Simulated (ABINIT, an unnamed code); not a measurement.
# How the form of the self-energy moves the gap of Cu2O (Cuprite), part 2 of 2

How much does the gap of Cu2O (Cuprite) depend on the approximation to the self-energy?

ABINIT 10.8.3; LDA and many-body steps on it, plane waves. Known limits of the many-body steps: not at the basis limit; d shell near the gap, gap tends to lie low; coarse k mesh.

So far. Step 4 (G0W0, Godby-Needs plasmon pole): The gap on the mesh goes from 0.51 eV to 1.34 eV, a correction of +0.83 eV. Step 5 (G0W0, Hybertsen-Louie plasmon pole): Against G0W0 in ABINIT (4×4×4 mesh, 128 bands, screening to 114.3 eV, Godby-Needs plasmon pole), the gap moves by +0.175 eV.

The database entry behind the starting cell differs from later determinations by our own check (0.1 to 0.3 % short, probably kX units), so it need not match the best structure at ambient conditions.

### 6. G0W0, von der Linden-Horsch plasmon pole

Level of this step: G0W0 on LDA, plane waves, norm-conserving pseudopotentials (ABINIT).

run.abi reads:

```
acell 3*1.0 Angstrom
rprim 
  4.260000000000 0.000000000000 0.000000000000
  0.000000000000 4.260000000000 0.000000000000
  0.000000000000 0.000000000000 4.260000000000
ntypat 2
znucl 29 8
natom 6
typat 1 1 1 1 2 2
xred 
  0.250000000000 0.250000000000 0.250000000000
  0.250000000000 0.750000000000 0.750000000000
  0.750000000000 0.750000000000 0.250000000000
  0.750000000000 0.250000000000 0.750000000000
  0.000000000000 0.000000000000 0.000000000000
  0.500000000000 0.500000000000 0.500000000000
pp_dirpath "pseudos"
pseudos "Cu.upf, O.upf"
ecut 38
ngkpt 4 4 4
nshiftk 1
shiftk 0 0 0
kptopt 1
chksymbreak 0
istwfk *1
occopt 1
irdwfk 1
optdriver 4
nband 128
gwcalctyp 0
ecutsigx 38
symsigma 1
nkptgw 1
kptgw 
  0.0000000000 0.0000000000 0.0000000000
bdgw 
  42 47
ecuteps 4.2
irdscr 1
ppmodel 3
indata_prefix "in"
outdata_prefix "out"
tmpdata_prefix "tmp"
```

Started as:

```
> OMP_NUM_THREADS=1 mpirun -n 4 abinit run.abi > log
```

Numbers of over 12 decimals in the logs are rounded to 6 here.

Output:

```text
.Version 10.8.3 of ABINIT. v10.8.2 released Aug 2026.

 Symmetries : space group Pn -3 m (#224); Bravais cP (primitive cubic)
[... echo of the input left out ...]
== DATASET  1 ==================================================================
-   mpi_nproc: 4, omp_nthreads: 1 (-1 if OMP is not activated)

--- !DatasetInfo
iteration_state: {dtset: 1, }
dimensions: {natom: 6, nkpt: 10, mband: 128, nsppol: 1, nspinor: 1, nspden: 1, mpw: 5904, }
cutoff_energies: {ecut:  38.0, pawecutdg:  -1.0, }
[...]
45   6.232 -27.936 -25.506  -1.197   0.865  -0.156 -26.869   1.067   7.299
       46   6.919 -10.402  -6.506  -4.000   0.905  -0.105 -10.496  -0.094   6.825
       47   6.919 -10.402  -6.506  -4.000   0.905  -0.105 -10.496  -0.094   6.825

== END DATASET(S) ==============================================================
================================================================================

 -outvars: echo values of variables after computation  --------
           etotal      0.0000000000E+00
            nband         128
             nkpt          10
          spgroup         224
 [... the other variables as echoed above ...]

 Calculation completed.
```

This step gave:

| Item | Value |
| --- | --- |
| G0W0 gap on the points computed | 0.9580 eV |
| starting gap on the mesh | 0.5080 eV |
| k of the valence top | 0, 0, 0 |
| k of the conduction bottom | 0, 0, 0 |
| least direct G0W0 gap on the computed points | 0.9580 eV |

Against G0W0 in ABINIT (4×4×4 mesh, 128 bands, screening to 114.3 eV, Godby-Needs plasmon pole), the gap moves by −0.384 eV.

### 7. One-shot Hartree-Fock

This step: one-shot Hartree-Fock on LDA, plane waves, norm-conserving pseudopotentials.

Changes to run.abi since step 6:

```diff
@@ -28,4 +28,4 @@
 optdriver 4
-nband 128
-gwcalctyp 0
+nband 48
+gwcalctyp 5
 ecutsigx 38
@@ -37,5 +37,4 @@
   42 47
-ecuteps 4.2
-irdscr 1
-ppmodel 3
+ixc_sigma 40
+fftgw 31
 indata_prefix "in"
```

Output:

```text
.Version 10.8.3 of ABINIT. v10.8.2 released Aug 2026.

 Symmetries : space group Pn -3 m (#224); Bravais cP (primitive cubic)
[... echo of the input left out ...]
== DATASET  1 ==================================================================
-   mpi_nproc: 4, omp_nthreads: 1 (-1 if OMP is not activated)

--- !DatasetInfo
iteration_state: {dtset: 1, }
dimensions: {natom: 6, nkpt: 10, mband: 48, nsppol: 1, nspinor: 1, nspden: 1, mpw: 5904, }
cutoff_energies: {ecut:  38.0, pawecutdg:  -1.0, }
[...]
45   6.232 -27.936 -25.506   0.000   1.000   0.000 -25.506   2.431   8.663
       46   6.919 -10.402  -6.506   0.000   1.000   0.000  -6.506   3.896  10.815
       47   6.919 -10.402  -6.506   0.000   1.000   0.000  -6.506   3.896  10.815

== END DATASET(S) ==============================================================
================================================================================

 -outvars: echo values of variables after computation  --------
           etotal      0.0000000000E+00
            nband          48
             nkpt          10
          spgroup         224
 [... the other variables as echoed above ...]

 Calculation completed.
```

Numbers from this step:

```yaml
quasiparticle_gap_on_the_points_computed: 8.924 eV
starting_gap_on_the_mesh: 0.5080 eV
k_of_the_valence_top: 0, 0, 0
k_of_the_conduction_bottom: 0, 0, 0
least_direct_quasiparticle_gap_on_the_computed_points: 8.924 eV
```

Against G0W0 in ABINIT (4×4×4 mesh, 128 bands, screening to 114.3 eV, Godby-Needs plasmon pole), the gap moves by +7.582 eV.

### 8. The runs together

| run | mesh | bands | screening cutoff (eV) | DFT gap (eV) | gap on the mesh (eV) | direct (eV) | ε∞ used |
| --- | --- | --- | --- | --- | --- | --- | --- |
| G0W0, Godby-Needs plasmon pole | 4×4×4 | 128 | 114.3 | 0.508 | 1.342 | 1.342 | 11.43 |
| G0W0, Hybertsen-Louie plasmon pole | 4×4×4 | 128 | 114.3 | 0.508 | 1.517 | 1.517 | 11.43 |
| G0W0, von der Linden-Horsch plasmon pole | 4×4×4 | 128 | 114.3 | 0.508 | 0.958 | 0.958 | 11.43 |
| one-shot Hartree-Fock | 4×4×4 | - | - | 0.508 | 8.924 | 8.924 | - |

### 9. Results

```json
{
 "G0W0, Godby-Needs plasmon pole": "1.342 eV",
 "G0W0, Hybertsen-Louie plasmon pole": "1.517 eV",
 "G0W0, von der Linden-Horsch plasmon pole": "0.958 eV",
 "one-shot Hartree-Fock": "8.924 eV",
 "known limits": "not at the basis limit; d shell near the gap, gap tends to lie low; coarse k mesh"
}
```

**Reading.** G0W0, Hybertsen-Louie plasmon pole: +0.175 eV against G0W0, Godby-Needs plasmon pole. G0W0, von der Linden-Horsch plasmon pole: −0.384 eV against G0W0, Godby-Needs plasmon pole. One-shot Hartree-Fock: +7.582 eV against G0W0, Godby-Needs plasmon pole. Bare exchange alone opens the gap to 8.92 eV; against G0W0, correlation takes back 7.58 eV. Bands and cutoff are finite, so the gap is not at the basis limit. The miss can reach some tenths of an eV and take either sign; the mesh is an error of its own. In the G0W0 runs levels were corrected at 1 k point alone, so a gap called «on the mesh» is the least over those, and an edge elsewhere would be missed. The 4×4×4 mesh is coarse for this cell, which bears on the long-range parts of exchange and screening. A d shell, filled or nearly so, lies near the gap. One-shot GW converges very slowly in bands there, not always from below, and on a semilocal start the gap tends to come out low; starts rich in exact exchange can overshoot instead.

[Paths, hosts, dates, memory and timing lines, banners, echoed tables and standing remarks are left out of the program output.]

[Logs are printed without paths, hosts, clocks, repeated set-up lines and the standing remarks that a program may print on its own settings, such as how far it seeks lower states.]

[Runs of the session that timed out or met a known fault of the program may be left out.]

[Hosts, paths, dates, database ids (printed as entryN), source tags and the programs' standing remarks are cut or masked in the printed files.]

[G0W0 gaps are taken among the corrected bands and points alone; a level outside them can change the order at an edge.]

[Where the unnamed code stands beside ABINIT at settings called matched, ABINIT's density can come from a denser mesh and the files from another edition; pairs whose starting gaps differed by over 0.03 eV were left out, so agreement reads better than it is.]
